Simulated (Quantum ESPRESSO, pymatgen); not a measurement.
## Ba2CaMoO6: is the PBEsol cell converged?

A determination of Ba2CaMoO6 (doi:10.1016/j.jssc.2011.11.007, 2012; from the Crystallography Open Database) has the symmetry Fm-3m by its coordinates and, in the standard setting, a = 8.3801 Å; the temperature isn't stated. No second independent entry passed a screen for date, conditions and known doubts. An edge of 8.37823 Å at 300 K is reported in arxiv:2011.00103. The calculations give a static lattice, without the thermal and zero-point expansion that the measured cell holds, so a cell somewhat smaller than measured can be the better one. Before PBEsol is judged against this, how far do numerical settings move its result?

Calculated with Quantum ESPRESSO 7.5; plane-wave DFT, scalar-relativistic, without spin-orbit coupling; levels PBEsol, program as each step says.

### 1. Starting point

It takes space group Fm-3m (No. 225, cubic). The conventional cell has a = 8.380 Å, b = 8.380 Å, c = 8.380 Å, α = 90.00°, β = 90.00°, γ = 90.00°. Nearest to Ba lie 12 O at 2.97 Å. Nearest to Ca lie 6 O at 2.28 Å. Mo has 6 O at 1.91 Å nearest. Nearest to O lie 1 Mo at 1.91 Å and 1 Ca at 2.28 Å and 4 Ba at 2.97 Å. Farther neighbours and most contacts between anions are not listed.

### 2. PBEsol, the base run (Quantum ESPRESSO, GBRV 1.5 ultrasoft)

The work starts with PBEsol at the base settings of this series. The cutoff is 544 eV.

pw.in reads:

```
&control
  calculation = 'vc-relax'
  pseudo_dir = './'
  outdir = './tmp'
  disk_io = 'none'
  tstress = .true.
  tprnfor = .true.
  forc_conv_thr = 3.89e-04
  etot_conv_thr = 1.0e-4
  nstep = 60
/
&system
  ibrav = 0
  nat = 10
  ntyp = 4
  ecutwfc = 40
  ecutrho = 240
  occupations = 'smearing'
  smearing = 'fd'
  degauss = 0.00367
/
&electrons
  conv_thr = 5.0e-08
  mixing_beta = 0.4
  electron_maxstep = 120
/
&ions
/
&cell
  press_conv_thr = 0.15
/
ATOMIC_SPECIES
  Ba 137.327 ba_pbesol_v1.uspp.F.UPF
  Ca 40.078 ca_pbesol_v1.uspp.F.UPF
  Mo 95.950 mo_pbesol_v1.uspp.F.UPF
  O 15.999 o_pbesol_v1.2.uspp.F.UPF
CELL_PARAMETERS angstrom
  0.00000000 4.19005650 4.19005650
  4.19005650 0.00000000 4.19005650
  4.19005650 4.19005650 0.00000000
ATOMIC_POSITIONS crystal
  Ba 0.25000000 0.25000000 0.25000000
  Ba 0.75000000 0.75000000 0.75000000
  Ca 0.00000000 0.00000000 0.00000000
  Mo 0.50000000 0.50000000 0.50000000
  O 0.72814000 0.27186000 0.27186000
  O 0.27186000 0.72814000 0.27186000
  O 0.27186000 0.72814000 0.72814000
  O 0.72814000 0.27186000 0.72814000
  O 0.27186000 0.27186000 0.72814000
  O 0.72814000 0.72814000 0.27186000
K_POINTS automatic
  6 6 6 0 0 0
```

Run with:

```
$ OMP_NUM_THREADS=1 mpirun -n 4 pw.x -nk 4 -in pw.in > pw.x.log
```

Output:

```text
Program PWSCF v.7.5 starts

     This program is part of the open-source Quantum ESPRESSO suite
     for quantum simulation of materials; please cite
         "P. Giannozzi et al., J. Phys.:Condens. Matter 21 395502 (2009);
         "P. Giannozzi et al., J. Phys.:Condens. Matter 29 465901 (2017);
         "P. Giannozzi et al., J. Chem. Phys. 152 154105 (2020);
          URL
     in publications or presentations arising from this work. More details at

     Parallel version (MPI & OpenMP), running on       4 processor cores
     Number of MPI processes:                 4
     Threads/MPI process:                     1

     MPI processes distributed on     1 nodes
     12115 MiB available memory on the printing compute node when the environment starts

     Current dimensions of program PWSCF are:
     Max number of different atomic species (ntypx) = 10
     Max number of k-points (npk) =  40000
     Max angular momentum in pseudopotentials (lmaxx) =  4
     Message from routine setup:
     using ibrav=0 with symmetry is DISCOURAGED, use correct ibrav instead

     K-points division:     npool     =       4
     Subspace diagonalization in iterative solution of the eigenvalue problem:
     a serial algorithm will be used

     G-vector sticks info
     --------------------
     sticks:   dense  smooth     PW     G-vecs:    dense   smooth      PW
     Sum        2077    1393    397                62487    34015    5209

     Using Slab Decomposition

     bravais-lattice index     =            0
     lattice parameter (alat)  =      11.1978  a.u.
     unit-cell volume          =     992.8559 (a.u.)^3
     number of atoms/cell      =           10
     number of atomic types    =            4
     number of electrons       =        80.00
     number of Kohn-Sham states=           48
     kinetic-energy cutoff     =      40.0000  Ry
     charge density cutoff     =     240.0000  Ry
     scf convergence threshold =      5.0E-08
     mixing beta               =       0.4000
     number of iterations used =            8  plain     mixing
     energy convergence thresh.=      1.0E-04
     force convergence thresh. =      3.9E-04
     press convergence thresh. =      1.5E-01
     Exchange-correlation= SLA  PW   PSX  PSC
                           (   1   4  10   8   0   0   0)
     nstep                     =           60

     celldm(1)=  11.197827  celldm(2)=   0.000000  celldm(3)=   0.000000
     celldm(4)=   0.000000  celldm(5)=   0.000000  celldm(6)=   0.000000

     crystal axes: (cart. coord. in units of alat)
               a(1) = (   0.000000   0.707107   0.707107 )
               a(2) = (   0.707107   0.000000   0.707107 )
               a(3) = (   0.707107   0.707107   0.000000 )

     reciprocal axes: (cart. coord. in units 2 pi/alat)
               b(1) = ( -0.707107  0.707107  0.707107 )
               b(2) = (  0.707107 -0.707107  0.707107 )
               b(3) = (  0.707107  0.707107 -0.707107 )

     PseudoPot. # 1 for Ba read from file:
     ./ba_pbesol_v1.uspp.F.UPF
     Pseudo is Ultrasoft + core correction, Zval = 10.0
     Generated by new atomic code, or converted to UPF format
     Using radial grid of  907 points,  7 beta functions with:
                l(1) =   0
                l(2) =   0
                l(3) =   1
                l(4) =   1
                l(5) =   2
                l(6) =   2
                l(7) =   3
     Q(r) pseudized with  6 coefficients,  rinner =    1.700   1.700   1.700
                                                       1.700   1.700   1.700
                                                       1.700

     PseudoPot. # 2 for Ca read from file:
     ./ca_pbesol_v1.uspp.F.UPF
     Pseudo is Ultrasoft + core correction, Zval = 10.0
     Generated by new atomic code, or converted to UPF format
     Using radial grid of  845 points,  6 beta functions with:
                l(1) =   0
                l(2) =   0
                l(3) =   1
[...]
Q(r) pseudized with  8 coefficients,  rinner =    1.500   1.500   1.500
                                                       1.500   1.500

     PseudoPot. # 3 for Mo read from file:
     ./mo_pbesol_v1.uspp.F.UPF
     Pseudo is Ultrasoft + core correction, Zval = 14.0
     Generated by new atomic code, or converted to UPF format
     Using radial grid of  889 points,  6 beta functions with:
[...]
Q(r) pseudized with  6 coefficients,  rinner =    1.000   1.000   1.000
                                                       1.000   1.000

     PseudoPot. # 4 for O  read from file:
     ./o_pbesol_v1.2.uspp.F.UPF
     Pseudo is Ultrasoft + core correction, Zval =  6.0
     Generated by new atomic code, or converted to UPF format
     Using radial grid of  737 points,  5 beta functions with:
[...]
Q(r) pseudized with  8 coefficients,  rinner =    0.900   0.900   0.900
                                                       0.900   0.900

     atomic species   valence    mass     pseudopotential
     Ba               10.00   137.32700     Ba( 1.00)
     Ca               10.00    40.07800     Ca( 1.00)
     Mo               14.00    95.95000     Mo( 1.00)
     O                 6.00    15.99900     O ( 1.00)

[...]
Using radial grid of  889 points,  6 beta functions with:
[...]
Q(r) pseudized with  6 coefficients,  rinner =    1.000   1.000   1.000
                                                       1.000   1.000

     PseudoPot. # 4 for O  read from file:
     ./o_pbesol_v1.2.uspp.F.UPF
     Pseudo is Ultrasoft + core correction, Zval =  6.0
     Generated by new atomic code, or converted to UPF format
     Using radial grid of  737 points,  5 beta functions with:
                l(1) =   0
                l(2) =   0
                l(3) =   1
                l(4) =   1
                l(5) =   2
     Q(r) pseudized with  8 coefficients,  rinner =    0.900   0.900   0.900
                                                       0.900   0.900

     atomic species   valence    mass     pseudopotential
     Ba               10.00   137.32700     Ba( 1.00)
     Ca               10.00    40.07800     Ca( 1.00)
     Mo               14.00    95.95000     Mo( 1.00)
     O                 6.00    15.99900     O ( 1.00)

     48 Sym. Ops., with inversion, found

   Cartesian axes

     site n.     atom                  positions (alat units)
         1        Ba     tau(   1) = (   0.3522044   0.3522044   0.3522044  )
         2        Ba     tau(   2) = (   1.0566132   1.0566132   1.0566132  )
         3        Ca     tau(   3) = (  -0.0000000  -0.0000000   0.0000000  )
         4        Mo     tau(   4) = (   0.7044088   0.7044088   0.7044088  )
         5        O      tau(   5) = (   0.3808729   0.7044088   0.7044088  )
         6        O      tau(   6) = (   0.7044088   0.3808729   0.7044088  )
         7        O      tau(   7) = (   1.0279447   0.7044088   0.7044088  )
         8        O      tau(   8) = (   0.7044088   1.0279447   0.7044088  )
         9        O      tau(   9) = (   0.7044088   0.7044088   0.3808729  )
        10        O      tau(  10) = (   0.7044088   0.7044088   1.0279447  )

     number of k points=    16  Fermi-Dirac smearing, width (Ry)=  0.0037
     [... k-point list left out ...]

     Dense  grid:    61719 G-vectors     FFT dimensions: (  60,  60,  60)

     Smooth grid:    33487 G-vectors     FFT dimensions: (  45,  45,  45)

     Estimated max dynamical RAM per process >     181.84 MB

     Estimated total dynamical RAM >     682.17 MB

     Check: negative core charge=   -0.000003

     Initial potential from superposition of free atoms

     starting charge      79.9662, renormalised to      80.0000

[...]
Starting wfcs are   73 randomized atomic wfcs

[...]
per-process dynamical memory:   105.9 Mb

     Self-consistent Calculation

[...]
total energy              =    -549.05366658 Ry
[...]
iteration #  8     ecut=    40.00 Ry     beta= 0.40
     Davidson diagonalization with overlap
     ethr =  8.52E-08,  avg # of iterations =  2.2

[...]
total cpu time spent up to now is      199.5 secs

     total energy              =    -549.05367968 Ry
     estimated scf accuracy    <       0.00000087 Ry

     iteration #  9     ecut=    40.00 Ry     beta= 0.40
     Davidson diagonalization with overlap
     ethr =  1.09E-09,  avg # of iterations =  4.0

[...]
total cpu time spent up to now is      204.2 secs

     total energy              =    -549.05368013 Ry
     estimated scf accuracy    <       0.00000014 Ry

     iteration # 10     ecut=    40.00 Ry     beta= 0.40
     Davidson diagonalization with overlap
     ethr =  1.72E-10,  avg # of iterations =  2.1

     negative rho (up, down):  1.781E-01 0.000E+00

     total cpu time spent up to now is      208.1 secs

     total energy              =    -549.05368011 Ry
     estimated scf accuracy    <       0.00000015 Ry

     iteration # 11     ecut=    40.00 Ry     beta= 0.40
     Davidson diagonalization with overlap
     ethr =  1.72E-10,  avg # of iterations =  3.5

     negative rho (up, down):  1.781E-01 0.000E+00

     total cpu time spent up to now is      211.8 secs

     total energy              =    -549.05368014 Ry
     estimated scf accuracy    <          4.0E-09 Ry

     iteration # 12     ecut=    40.00 Ry     beta= 0.40
     Davidson diagonalization with overlap
     ethr =  4.98E-12,  avg # of iterations =  3.5

     negative rho (up, down):  1.781E-01 0.000E+00

     total cpu time spent up to now is      216.1 secs

     End of self-consistent calculation
     [... eigenvalues left out ...]
     the Fermi energy is    10.3953 ev

!    total energy              =    -549.05368014 Ry
     estimated scf accuracy    <          1.7E-10 Ry
     smearing contrib. (-TS)   =      -0.00000000 Ry
     internal energy E=F+TS    =    -549.05368014 Ry

     The total energy is F=E-TS. E is the sum of the following terms:
     one-electron contribution =    -150.94875559 Ry
     hartree contribution      =     121.34051782 Ry
     xc contribution           =    -129.78874164 Ry
     ewald contribution        =    -389.65670072 Ry

     convergence has been achieved in  12 iterations

     negative rho (up, down):  1.781E-01 0.000E+00

     Forces acting on atoms (cartesian axes, Ry/au):

[...]
atom    6 type  4   force =     0.00000000    0.00006825   -0.00000000
     atom    7 type  4   force =    -0.00006825   -0.00000000    0.00000000
     atom    8 type  4   force =     0.00000000   -0.00006825   -0.00000000
     atom    9 type  4   force =     0.00000000   -0.00000000    0.00006825
     atom   10 type  4   force =     0.00000000   -0.00000000   -0.00006825

     Total force =     0.000167     Total SCF correction =     0.000000

     Computing stress (Cartesian axis) and pressure

     negative rho (up, down):  1.781E-01 0.000E+00
          total   stress  (Ry/bohr**3)                   (kbar)     P=       -0.22
  -0.00000152   0.00000000  -0.00000000           -0.22        0.00       -0.00
   0.00000000  -0.00000152  -0.00000000            0.00       -0.22       -0.00
  -0.00000000   0.00000000  -0.00000152           -0.00        0.00       -0.22

     Message from routine punch:
     Nothing written, as per user request (disk_io='none')

     [... timings left out ...]
=------------------------------------------------------------------------------=
   JOB DONE.
=------------------------------------------------------------------------------=
```

It took 3.7 min on 4 MPI ranks of Arm Neoverse N1, shared host; peak memory 0.91 GiB; 15 min of CPU time.

The steps of the relaxation:

```csv
step,energy less that of the first step (eV),largest force (eV/Å),volume (Å³)
1,0.0000,0.3359,147.13
2,-0.0115,0.1159,146.64
3,-0.0163,0.0110,145.53
4,-0.0163,0.0019,145.45
5,-0.0154,0.0018,145.45
```

```csv
"conventional cell, symmetrised",before,after,change
a (Å),8.380,8.348,-0.4 %
b (Å),8.380,8.348,-0.4 %
c (Å),8.380,8.348,-0.4 %
volume (Å³/atom),14.71,14.54,-1.1 %
```

The atoms that moved most (Å, as changes of fractional coordinates times the final cell):

```csv
atom,dx,dy,dz,length
O7,0.013,0.000,0.000,0.013
O8,0.000,0.013,0.000,0.013
O10,0.000,0.000,0.013,0.013
O5,-0.013,0.000,0.000,0.013
O9,0.000,0.000,-0.013,0.013
O6,0.000,-0.013,0.000,0.013
```

The relaxed structure:

```cif
data_structure
_symmetry_space_group_name_H-M 'P 1'
_symmetry_Int_Tables_number 1
_cell_length_a 5.9030
_cell_length_b 5.9030
_cell_length_c 5.9030
_cell_angle_alpha 60.000
_cell_angle_beta 60.000
_cell_angle_gamma 60.000
_cell_volume 145.45
loop_
_atom_site_label
_atom_site_type_symbol
_atom_site_fract_x
_atom_site_fract_y
_atom_site_fract_z
_atom_site_occupancy
Ba1 Ba 0.25000 0.25000 0.25000 1
Ba2 Ba 0.75000 0.75000 0.75000 1
Ca3 Ca 0.00000 0.00000 0.00000 1
Mo4 Mo 0.50000 0.50000 0.50000 1
O5 O 0.72965 0.27035 0.27035 1
O6 O 0.27035 0.72965 0.27035 1
O7 O 0.27035 0.72965 0.72965 1
O8 O 0.72965 0.27035 0.72965 1
O9 O 0.27035 0.27035 0.72965 1
O10 O 0.72965 0.72965 0.27035 1
```

Quantum ESPRESSO ends a cell relaxation with one calculation on a basis chosen anew, whose energy isn't comparable with those of the walk. The program keeps the symmetry of the start, so no distortion to lower symmetry was tested.

Conventional cell: a = 8.3481 Å (-0.38 %); volume 14.545 Å³ an atom.

PBEsol: volume error -1.1 %.

### 3. PBEsol, k-mesh 3×3×3

This run takes the base input with another k-mesh, to see whether the cell has converged in Brillouin-zone sampling.

Edit pw.in of step 2 so:

```diff
@@ -52,2 +52,2 @@
 K_POINTS automatic
-  6 6 6 0 0 0
+  3 3 3 0 0 0
```

Output:

```text
[banner, memory and clock lines left out]
Program PWSCF v.7.5 starts

          URL

     Message from routine setup:
     using ibrav=0 with symmetry is DISCOURAGED, use correct ibrav instead

     G-vector sticks info

     bravais-lattice index     =            0
     lattice parameter (alat)  =      11.1978  a.u.
     unit-cell volume          =     992.8559 (a.u.)^3
     number of atoms/cell      =           10
[...]
Computing stress (Cartesian axis) and pressure

     negative rho (up, down):  1.781E-01 0.000E+00
          total   stress  (Ry/bohr**3)                   (kbar)     P=       -0.20
[...]
-0.00000000  -0.00000138   0.00000000           -0.00       -0.20        0.00
  -0.00000000   0.00000000  -0.00000138           -0.00        0.00       -0.20

     Message from routine punch:
     Nothing written, as per user request (disk_io='none')

     [... timings left out ...]
[key lines of the parts left out:]
!    total energy              =    -549.05302673 Ry
the Fermi energy is    10.3523 ev
convergence has been achieved in  12 iterations
```

Run time: 99 s. Hardware: 4 MPI ranks; peak memory 0.87 GiB; 6.6 min of CPU time.

Conventional cell: a = 8.3488 Å (-0.37 %); volume 14.548 Å³ an atom.

PBEsol, k-mesh 3×3×3: volume error -1.1 %, against -1.1 % for PBEsol; the edges move by 0.01 % at most.

### 4. PBEsol, cutoff 735 eV

This run takes the base input with another plane-wave cutoff, for wavefunctions and density alike. Stress converges more slowly with the basis than energy does, so cells feel a low cutoff first.

Edit pw.in of step 3 so:

```diff
@@ -15,4 +15,4 @@
   ntyp = 4
-  ecutwfc = 40
-  ecutrho = 240
+  ecutwfc = 54
+  ecutrho = 324
   occupations = 'smearing'
@@ -52,2 +52,2 @@
 K_POINTS automatic
-  3 3 3 0 0 0
+  6 6 6 0 0 0
```

Output:

```text
[banner, memory and clock lines left out]
Program PWSCF v.7.5 starts

          URL

     Message from routine setup:
     using ibrav=0 with symmetry is DISCOURAGED, use correct ibrav instead

     G-vector sticks info

     bravais-lattice index     =            0
     lattice parameter (alat)  =      11.1978  a.u.
     unit-cell volume          =     992.8559 (a.u.)^3
     number of atoms/cell      =           10
[...]
Computing stress (Cartesian axis) and pressure

     negative rho (up, down):  1.763E-01 0.000E+00
          total   stress  (Ry/bohr**3)                   (kbar)     P=       -0.19
[...]
0.00000000  -0.00000126   0.00000000            0.00       -0.19        0.00
  -0.00000000   0.00000000  -0.00000126           -0.00        0.00       -0.19

     Message from routine punch:
     Nothing written, as per user request (disk_io='none')

     [... timings left out ...]
[key lines of the parts left out:]
!    total energy              =    -549.05857688 Ry
the Fermi energy is    10.4110 ev
convergence has been achieved in  12 iterations
```

Run time: 6.4 min. Hardware: 4 MPI ranks; peak memory 1.2 GiB.

Conventional cell: a = 8.3456 Å (-0.41 %); volume 14.532 Å³ an atom.

PBEsol, cutoff 735 eV: volume error -1.2 %, against -1.1 % for PBEsol; the edges move by 0.03 % at most.

### 5. PBEsol, k-mesh 4×4×4

This run takes the base input with another k-mesh, to see whether the cell has converged in Brillouin-zone sampling.

Edit pw.in of step 4 so:

```diff
@@ -15,4 +15,4 @@
   ntyp = 4
-  ecutwfc = 54
-  ecutrho = 324
+  ecutwfc = 40
+  ecutrho = 240
   occupations = 'smearing'
@@ -52,2 +52,2 @@
 K_POINTS automatic
-  6 6 6 0 0 0
+  4 4 4 0 0 0
```

Output:

```text
[banner, memory and clock lines left out]
Program PWSCF v.7.5 starts

          URL

     Message from routine setup:
     using ibrav=0 with symmetry is DISCOURAGED, use correct ibrav instead

     G-vector sticks info

     bravais-lattice index     =            0
     lattice parameter (alat)  =      11.1978  a.u.
     unit-cell volume          =     992.8559 (a.u.)^3
     number of atoms/cell      =           10
[...]
Computing stress (Cartesian axis) and pressure

     negative rho (up, down):  1.782E-01 0.000E+00
          total   stress  (Ry/bohr**3)                   (kbar)     P=       -0.18
[...]
0.00000000  -0.00000122   0.00000000            0.00       -0.18        0.00
   0.00000000   0.00000000  -0.00000122            0.00        0.00       -0.18

     Message from routine punch:
     Nothing written, as per user request (disk_io='none')

     [... timings left out ...]
[key lines of the parts left out:]
!    total energy              =    -549.05361967 Ry
the Fermi energy is    10.3624 ev
convergence has been achieved in  12 iterations
```

Wall time 2.3 min (4 MPI ranks); peak memory 0.89 GiB.

Conventional cell: a = 8.3481 Å (-0.38 %); volume 14.545 Å³ an atom.

PBEsol, k-mesh 4×4×4: volume error -1.1 %, against -1.1 % for PBEsol; the edges move by 0.00 % at most.

[end of part 1 of 2]

[Logs are printed without paths, hosts, clocks, repeated set-up lines and the standing remarks that a program may print on its own settings, such as how far it seeks lower states.]

[Hosts, paths, dates, database ids (printed as entryN), source tags and the programs' standing remarks are cut or masked in the printed files.]

[Quantum ESPRESSO's closing line is left out.]
